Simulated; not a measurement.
# Cost against accuracy in the optics of PbO2 (Plattnerite)

Aim: to see which settings the spectrum of PbO2 (Plattnerite) depends on, and what each costs.

Method: DFT, PBE, plane-wave PAW, default files, scalar-relativistic, independent-particle optical response without local fields.

**1. The structure**

It takes space group P4_2/mnm (No. 136, tetragonal). The conventional cell has a = 4.958 Å, b = 4.958 Å, c = 3.388 Å, α = 90.00°, β = 90.00°, γ = 90.00°. Nearest to Pb lie 6 O at 2.15 to 2.17 Å. Nearest to O lie 3 Pb at 2.15 to 2.17 Å. Farther neighbours and most contacts between anions are not listed.

**2. Spectrum**

With the density converged, the vertical transitions are summed over the zone.

input.yaml reads:

```yaml
crystal:
  lattice:
    - [4.9577, 0.0, 0.0]
    - [0.0, 4.9577, 0.0]
    - [0.0, 0.0, 3.3879]
  atoms:
    - { symbol: Pb, position: [0.5, 0.5, 0.5] }
    - { symbol: Pb, position: [0.0, 0.0, 0.0] }
    - { symbol: O, position: [0.8072, 0.1928, 0.5] }
    - { symbol: O, position: [0.6928, 0.6928, 0.0] }
    - { symbol: O, position: [0.1928, 0.8072, 0.5] }
    - { symbol: O, position: [0.3072, 0.3072, 0.0] }
kpoints:
  mp_grid: { grid: [5, 5, 7] }
scf:
  occupations: { method: fermi_dirac, width: 0.05 }
hamiltonian:
  xc: pbe
  pseudopotentials: { kind: paw }
output:
  optics:
    e_range: [0, 20]
    de: 0.05
    sigma: 0.1
    drude_damping: 0.05
    nscf_kmesh: { grid: [4, 4, 6] }
    bands: { spectra_wanted_up_to: 20 }
```

Started as:

```console
$ dft run input.yaml --threads 4 --pin off --max-ram 8192MiB --backend cpu --events-out ev --progress --plain --runs-dir out
```

Numbers of over 12 decimals in the logs are rounded to 6 here.

What it wrote:

```text
[...]
Crystal: 6 atoms, lattice volume = 83.270 Å³
Basis set: ecut = 420 eV, 1623 PW (Γ)
Bands: 32, of which v1, the nominal top of the filled ones, is band 26 counted from 1 (25 counted from 0)
[...]
Space group: P42/mnm (ITA 136), of the structure as read, at distance tolerance 4.4e-5 Å
k-points: 24 of 175
[...]
preconditioner: auto → Resta (q_TF=auto, 2.522 Å⁻¹)  ε∞=4.2  [insulator: Δε(μ)=0.293 eV  Ē_g=16.442 eV  σ=0.050 eV  W_gap=0.52  n_scr=18 (ndim 8)  ℏωp=29.3 eV  f_vac=0.054  D(μ)=0.18/eV (n_scr^D=0)  ε∞_Penn≈4.2]
[...]
SCF 1 converged in 9 iterations: F = -26077.318269 eV  dr2 = 4.10e-12
[...]
SCF converged after 9 iterations
Free energy (F): -26077.318269 eV
[...]
Fermi energy:    8.282181 eV
[...]
(head of the table of spectra)
# intraband_term = drude
# n_periodic_directions = 3
# eps1_interband_at_0(xx yy zz xy xz yz) = 41.128027 41.128027 36.390035 0.000000 0.000000 0.000000
# eps1_interband_at_0_completed(xx yy zz) = 41.237398 41.237398 36.494310
# k_sum = mesh_cells
# eps2_relative_error = 0.0012
# drude_weight_relative_error = 0.0348
# eps1_interband_at_0_relative_error = 0.0169
# f_sum_interband_n_eff(xx yy zz) = 39.098897 39.098897 39.650698
# f_sum_interband_n_eff_momentum_only(xx yy zz) = 26.636696 26.636696 27.094150
# fermi_ev = 8.255113
# fermi_mp_grid = 4 4 6
# fermi_mp_shift = 0 0 0
# occupation_method = fermi_dirac
# smearing_width_ev = 5e-2
# drude_damping_ev = 5e-2
# drude_plasma_energy_squared_ev2(xx yy zz xy xz yz) = 0.914506 0.914506 1.137576 0.000000 0.000000 0.000000
# drude_plasma_energy_ev(xx yy zz) = 0.956298 0.956298 1.066572
# f_sum_intraband_n_eff(xx yy zz) = 0.055228 0.055228 0.068700
# f_sum_n_eff(xx yy zz) = 39.154126 39.154126 39.719398 of n_electrons = 52.000000
```

Elapsed: 38 s, on 4 threads of Arm Neoverse V1, shared host; peak memory 1.1 GiB; 2.5 min of CPU time.

Read-outs, printed or worked out from the files:

* main peak of the optical conductivity above 1 eV, first axis: 13.75 eV
* Drude plasma energy, first axis: 0.9563 eV
* bands summed: 71
* spectra valid up to: 32.46 eV
* program's estimate of the k-sum error in Im epsilon: 0.12 %
* electrons in the f-sum: 39.15

The Im ε has structure finer than the step of the table below, so its rows give means over 0.5 eV, whole bins alone (the curve runs from 0.3 to 20 eV). Peaks (eV: height): E ∥ x or y 0.90: 3.82, 4.20: 7.78, 7.75: 4.19, 12.95: 3.19; E ∥ z 5.55: 5.20, 7.35: 10.9, 12.15: 3.34.

The Im ε by photon energy; means over each step:

```csv
photon energy (eV),E ∥ x or y,E ∥ z
1.0,3.67,1.69
1.5,3.19,3.06
2.0,2.77,3.48
2.5,2.47,3.61
3.0,2.39,3.67
3.5,3.57,4.03
4.0,6.42,4.99
4.5,6.65,4.89
5.0,3.80,4.86
5.5,2.76,4.93
6.0,2.72,3.77
6.5,2.54,4.09
7.0,3.08,7.55
7.5,3.19,9.50
8.0,3.49,5.61
8.5,3.60,4.36
9.0,2.65,3.02
9.5,2.01,2.12
10.0,2.17,1.55
10.5,2.16,1.58
11.0,2.04,1.91
11.5,1.79,2.30
12.0,1.85,2.85
12.5,2.34,2.38
13.0,3.02,1.69
13.5,2.95,1.49
14.0,2.73,1.86
14.5,2.26,1.73
15.0,2.04,1.67
15.5,1.89,1.80
16.0,1.87,1.73
16.5,1.64,1.61
17.0,1.29,1.23
17.5,1.07,1.13
18.0,1.04,1.00
18.5,1.01,0.918
19.0,0.889,0.785
19.5,0.829,0.550
```

**3. Functional LDA**

Another local or semilocal functional on the same cell shows how much of the result is the choice of functional.

This step: DFT, LDA, plane-wave PAW, default files, scalar-relativistic, independent-particle optical response without local fields.

Edit input.yaml of step 2 so:

```diff
@@ -17,3 +17,3 @@
 hamiltonian:
-  xc: pbe
+  xc: lda
   pseudopotentials: { kind: paw }
```

What it wrote:

```text
[...]
Crystal: 6 atoms, lattice volume = 83.270 Å³
Basis set: ecut = 420 eV, 1623 PW (Γ)
Bands: 32, of which v1, the nominal top of the filled ones, is band 26 counted from 1 (25 counted from 0)
[...]
k-points: 24 of 175
[...]
SCF 1 converged in 11 iterations: F = -25420.750411 eV  dr2 = 6.60e-13
[...]
SCF converged after 11 iterations
Free energy (F): -25420.750411 eV
[...]
Fermi energy:    7.906867 eV
[...]
(head of the table of spectra)
# intraband_term = drude
# n_periodic_directions = 3
[...]
# eps1_interband_at_0_completed(xx yy zz) = 48.422514 48.422514 43.316361
# k_sum = mesh_cells
# eps2_relative_error = 0.0012
# drude_weight_relative_error = 0.0164
# eps1_interband_at_0_relative_error = 0.0037
# f_sum_interband_n_eff(xx yy zz) = 39.587986 39.587986 40.167911
# f_sum_interband_n_eff_momentum_only(xx yy zz) = 26.995901 26.995901 27.459521
# fermi_ev = 7.871533
# fermi_mp_grid = 4 4 6
# fermi_mp_shift = 0 0 0
# occupation_method = fermi_dirac
# smearing_width_ev = 5e-2
# drude_damping_ev = 5e-2
[...]
# drude_plasma_energy_ev(xx yy zz) = 0.990833 0.990833 1.119049
# f_sum_intraband_n_eff(xx yy zz) = 0.059289 0.059289 0.075627
# f_sum_n_eff(xx yy zz) = 39.647276 39.647276 40.243538 of n_electrons = 52.000000
```

It took 41 s on 4 threads; peak memory 1 GiB; 2.6 min of CPU time.

Read-outs, printed or worked out from the files:

| Item | Value |
| --- | --- |
| main peak of the optical conductivity above 1 eV, first axis | 13.43 eV |
| Drude plasma energy, first axis | 0.9908 eV |
| bands summed | 72 |
| spectra valid up to | 32.37 eV |
| electrons in the f-sum | 39.65 |

The Im ε, E ∥ x or y has structure finer than the step of the table below, so its rows give means over 0.5 eV, whole bins alone (the curve runs from 0.3 to 20 eV). Peaks (eV: height): base run 0.90: 3.82, 4.20: 7.78, 7.75: 4.19, 12.95: 3.19; functional LDA 0.90: 3.88, 4.15: 7.92, 7.65: 4.89, 12.65: 3.22.

The runs together, line E ∥ x or y. Im ε, E ∥ x or y against photon energy; means over each step:

```
photon energy (eV)  base run  functional LDA
               1.0      3.67            3.73
               1.5      3.19            3.25
               2.0      2.77            2.85
               2.5      2.47            2.53
               3.0      2.39            2.47
               3.5      3.57            4.11
               4.0      6.42            6.97
               4.5      6.65            6.36
               5.0      3.80            3.44
               5.5      2.76            2.76
               6.0      2.72            2.87
               6.5      2.54            2.73
               7.0      3.08            3.25
               7.5      3.19            3.93
               8.0      3.49            3.66
               8.5      3.60            3.62
               9.0      2.65            2.35
               9.5      2.01            2.13
              10.0      2.17            2.34
              10.5      2.16            2.12
              11.0      2.04            1.96
              11.5      1.79            1.91
              12.0      1.85            2.21
              12.5      2.34            3.02
              13.0      3.02            2.98
              13.5      2.95            2.99
              14.0      2.73            2.46
              14.5      2.26            2.13
              15.0      2.04            2.06
              15.5      1.89            1.78
              16.0      1.87            1.87
              16.5      1.64            1.50
              17.0      1.29            1.17
              17.5      1.07            1.07
              18.0      1.04            1.06
              18.5      1.01           0.971
              19.0     0.889           0.877
              19.5     0.829           0.766
```

The conductivity's main peak above 1 eV goes from 13.8 to 13.4 eV and the Drude plasma energy along the first axis goes from 0.956 to 0.991 eV, at about the same cost.

**4. Functional r2SCAN**

r2SCAN is a meta-GGA; through the kinetic-energy density it tends to open gaps somewhat over a GGA.

This step: DFT, r2SCAN, plane-wave PAW, default files, scalar-relativistic, independent-particle optical response without local fields.

Edit input.yaml of step 3 so:

```diff
@@ -17,3 +17,3 @@
 hamiltonian:
-  xc: lda
+  xc: r2scan
   pseudopotentials: { kind: paw }
```

What it wrote:

```text
[...]
Crystal: 6 atoms, lattice volume = 83.270 Å³
Basis set: ecut = 500 eV, 2081 PW (Γ), exchange–correlation on 160×160×100 points (64 copies of the dense FFT grid, shifted against one another)
Bands: 32, of which v1, the nominal top of the filled ones, is band 26 counted from 1 (25 counted from 0)
[...]
k-points: 24 of 175
[...]
SCF 1 converged in 10 iterations: F = -26111.421429 eV  dr2 = 1.14e-12
[...]
SCF converged after 10 iterations
Free energy (F): -26111.421429 eV
[...]
Fermi energy:    7.822732 eV
[...]
(head of the table of spectra)
# intraband_term = drude
# n_periodic_directions = 3
[...]
# eps1_interband_at_0_completed(xx yy zz) = 20.308653 20.308653 17.765884
# k_sum = mesh_cells
# eps2_relative_error = 0.0013
# drude_weight_relative_error = 0.0411
# eps1_interband_at_0_relative_error = 0.0437
# f_sum_interband_n_eff(xx yy zz) = 40.368501 40.368501 40.987469
# f_sum_interband_n_eff_momentum_only(xx yy zz) = 25.382855 25.382855 25.843718
# fermi_ev = 7.833947
# fermi_mp_grid = 4 4 6
# fermi_mp_shift = 0 0 0
# occupation_method = fermi_dirac
# smearing_width_ev = 5e-2
# drude_damping_ev = 5e-2
[...]
# drude_plasma_energy_ev(xx yy zz) = 0.816977 0.816977 0.894063
# f_sum_intraband_n_eff(xx yy zz) = 0.040308 0.040308 0.048274
# f_sum_n_eff(xx yy zz) = 40.408810 40.408810 41.035743 of n_electrons = 52.000000
```

Run time: 52 s. Hardware: 4 threads; peak memory 1.3 GiB.

Numbers from this step:

| Item | Value |
| --- | --- |
| main peak of the optical conductivity above 1 eV, first axis | 14.47 eV |
| Drude plasma energy, first axis | 0.8170 eV |
| bands summed | 71 |
| spectra valid up to | 33.77 eV |
| program's estimate of the k-sum error in Im epsilon | 0.13 % |
| electrons in the f-sum | 40.41 |

The Im ε, E ∥ x or y has structure finer than the step of the table below, so its rows give means over 0.5 eV, whole bins alone (the curve runs from 0.3 to 20 eV). Peaks (eV: height): base run 0.90: 3.82, 4.20: 7.78, 7.75: 4.19, 12.95: 3.19; functional r2SCAN 0.95: 3.32, 4.65: 7.20, 9.30: 3.42, 14.45: 3.13.

The runs together, line E ∥ x or y. The Im ε, E ∥ x or y by photon energy; means over each step:

```
photon energy (eV)  base run  functional r2SCAN
               1.0      3.67               3.15
               1.5      3.19               2.80
               2.0      2.77               2.41
               2.5      2.47               2.17
               3.0      2.39               2.05
               3.5      3.57               2.25
               4.0      6.42               3.51
               4.5      6.65               6.25
               5.0      3.80               5.68
               5.5      2.76               3.19
               6.0      2.72               2.59
               6.5      2.54               2.40
               7.0      3.08               2.21
               7.5      3.19               2.73
               8.0      3.49               2.77
               8.5      3.60               2.89
               9.0      2.65               3.09
               9.5      2.01               2.93
              10.0      2.17               1.99
              10.5      2.16               1.87
              11.0      2.04               2.01
              11.5      1.79               1.93
              12.0      1.85               1.83
              12.5      2.34               1.72
              13.0      3.02               2.02
              13.5      2.95               2.87
              14.0      2.73               2.80
              14.5      2.26               2.99
              15.0      2.04               2.36
              15.5      1.89               2.03
              16.0      1.87               1.90
              16.5      1.64               1.76
              17.0      1.29               1.74
              17.5      1.07               1.40
              18.0      1.04               1.13
              18.5      1.01              0.960
              19.0     0.889              0.972
              19.5     0.829              0.904
```

The conductivity's main peak above 1 eV goes from 13.8 to 14.5 eV and the Drude plasma energy along the first axis goes from 0.956 to 0.817 eV, at 1.4 times the base run's time.

**5. Spin-orbit coupling**

Does spin-orbit coupling matter here? It needs spinor wave functions, so it costs several times more.

This step: DFT, PBE, plane-wave PAW, default files, with spin-orbit coupling, independent-particle optical response without local fields.

Edit input.yaml of step 4 so:

```diff
@@ -17,4 +17,7 @@
 hamiltonian:
-  xc: r2scan
-  pseudopotentials: { kind: paw }
+  xc: pbe
+  pseudopotentials: { kind: paw_fr }
+magnetization:
+  noncollinear: true
+  spin_orbit: true
 output:
```

What it wrote:

```text
[...]
Crystal: 6 atoms, lattice volume = 83.270 Å³
Basis set: ecut = 420 eV, 1623 PW (Γ)
Bands: 64, of which v1, the nominal top of the filled ones, is band 52 counted from 1 (51 counted from 0)
[...]
k-points: 24 of 175
[...]
SCF 1 converged in 12 iterations: F = -26154.238967 eV  dr2 = 7.07e-13
[...]
SCF converged after 12 iterations
Magnetization: |M| = 0.0000 μB,  M = (+0.0000, +0.0000, +0.0000) μB
[...]
Free energy (F): -26154.238967 eV
[...]
Fermi energy:    8.249418 eV
[...]
(head of the table of spectra)
# intraband_term = drude
# n_periodic_directions = 3
[...]
# eps1_interband_at_0_completed(xx yy zz) = 39.732943 39.732943 35.157292
# k_sum = mesh_cells
# eps2_relative_error = 0.0013
# drude_weight_relative_error = 0.0372
# eps1_interband_at_0_relative_error = 0.0223
# f_sum_interband_n_eff(xx yy zz) = 38.833772 38.833772 39.393324
# f_sum_interband_n_eff_momentum_only(xx yy zz) = 26.598058 26.598058 27.055343
# fermi_ev = 8.225754
# fermi_mp_grid = 4 4 6
# fermi_mp_shift = 0 0 0
# occupation_method = fermi_dirac
# smearing_width_ev = 5e-2
# drude_damping_ev = 5e-2
[...]
# drude_plasma_energy_ev(xx yy zz) = 0.929345 0.929345 1.040522
# f_sum_intraband_n_eff(xx yy zz) = 0.052159 0.052159 0.065385
# f_sum_n_eff(xx yy zz) = 38.885931 38.885931 39.458709 of n_electrons = 52.000000
```

It took 11 min on 4 threads; peak memory 2 GiB; 31 min of CPU time.

Numbers from this step:

| Quantity | Value |
| --- | --- |
| main peak of the optical conductivity above 1 eV, first axis | 13.10 eV |
| Drude plasma energy, first axis | 0.9293 eV |
| bands summed | 141 |
| spectra valid up to | 32.52 eV |
| electrons in the f-sum | 38.89 |

The Im ε, E ∥ x or y has structure finer than the step of the table below, so its rows give means over 0.5 eV, whole bins alone (the curve runs from 0.3 to 20 eV). Peaks (eV: height): base run 0.90: 3.82, 4.20: 7.78, 7.75: 4.19, 12.95: 3.19; spin-orbit coupling 0.90: 3.91, 4.20: 7.80, 7.50: 4.91, 13.10: 3.44.

The runs together, line E ∥ x or y. The Im ε, E ∥ x or y by photon energy; means over each step:

```
photon energy (eV)  base run  spin-orbit coupling
               1.0      3.67                 3.74
               1.5      3.19                 3.22
               2.0      2.77                 2.80
               2.5      2.47                 2.50
               3.0      2.39                 2.44
               3.5      3.57                 3.60
               4.0      6.42                 6.53
               4.5      6.65                 6.60
               5.0      3.80                 3.78
               5.5      2.76                 2.81
               6.0      2.72                 2.69
               6.5      2.54                 2.81
               7.0      3.08                 3.70
               7.5      3.19                 4.81
               8.0      3.49                 3.40
               8.5      3.60                 2.19
               9.0      2.65                 2.30
               9.5      2.01                 2.01
              10.0      2.17                 2.49
              10.5      2.16                 2.42
              11.0      2.04                 1.52
              11.5      1.79                 1.47
              12.0      1.85                 1.97
              12.5      2.34                 2.02
              13.0      3.02                 3.15
              13.5      2.95                 2.97
              14.0      2.73                 2.64
              14.5      2.26                 2.03
              15.0      2.04                 2.02
              15.5      1.89                 1.96
              16.0      1.87                 1.69
              16.5      1.64                 1.60
              17.0      1.29                 1.41
              17.5      1.07                 1.06
              18.0      1.04                 1.06
              18.5      1.01                0.989
              19.0     0.889                0.891
              19.5     0.829                0.877
```

The conductivity's main peak above 1 eV, at 13.8 eV before, now lies at 13.1 eV and the Drude plasma energy along the first axis goes from 0.956 to 0.929 eV, at 17 times the base run's time.

**6. The ladder**

Times are for 4 threads of Arm Neoverse V1, shared host. The series side by side:

| no. | run | Drude plasma energy, first axis (eV) | main peak of the optical conductivity above 1 eV, first axis (eV) | time | memory (GiB) |
| --- | --- | --- | --- | --- | --- |
| 1 | spectrum | 0.9563 | 13.75 | 38 s | 1.1 |
| 2 | functional LDA | 0.9908 | 13.43 | 41 s | 1.0 |
| 3 | functional r2SCAN | 0.8170 | 14.47 | 52 s | 1.3 |
| 4 | spin-orbit coupling | 0.9293 | 13.10 | 11 min | 2.0 |

**7. What came out**

```json
{
 "main peak of the optical conductivity above 1 eV, first axis": "13.8 eV",
 "Drude plasma energy, first axis": "0.956 eV"
}
```

What this shows: The Drude plasma energy along the first axis moves most in “functional r2SCAN” (-15 %), “functional LDA” (+4 %) and “spin-orbit coupling” (-3 %). Along x the bare Drude plasma energy is 1.0 eV; Re ε first rises through zero at 0.37 eV, far lower, because interband transitions screen the carriers. Across the runs of step 6 the Drude plasma energy, first axis runs from 0.817 eV (functional r2SCAN) to 0.991 eV (functional LDA), while the wall time spans a factor of 17. In the base run ε includes the program's bounded estimate of what the bands above those summed add. The carriers' damping of 0.05 eV is typed, not computed; at 0.8 eV the carriers give 2 % of Im ε along the first axis; the rest comes from the sum over bands, which at low energy also holds close bands and the noise of the mesh. Spin-orbit coupling is left out of the base run although heavy atoms are present. The gap is so small that the smearing puts carriers across it; at a true gap they would be absent, and excitons are missing too. The Fermi-Dirac width of 0.05 eV acts as an electron temperature of 580 K in the carriers' term.

[Logs are printed without paths, hosts, clocks, repeated set-up lines and the standing remarks that a program may print on its own settings, such as how far it seeks lower states.]

[Hosts, paths, dates, database ids (printed as entryN), source tags and the programs' standing remarks are cut or masked in the printed files.]
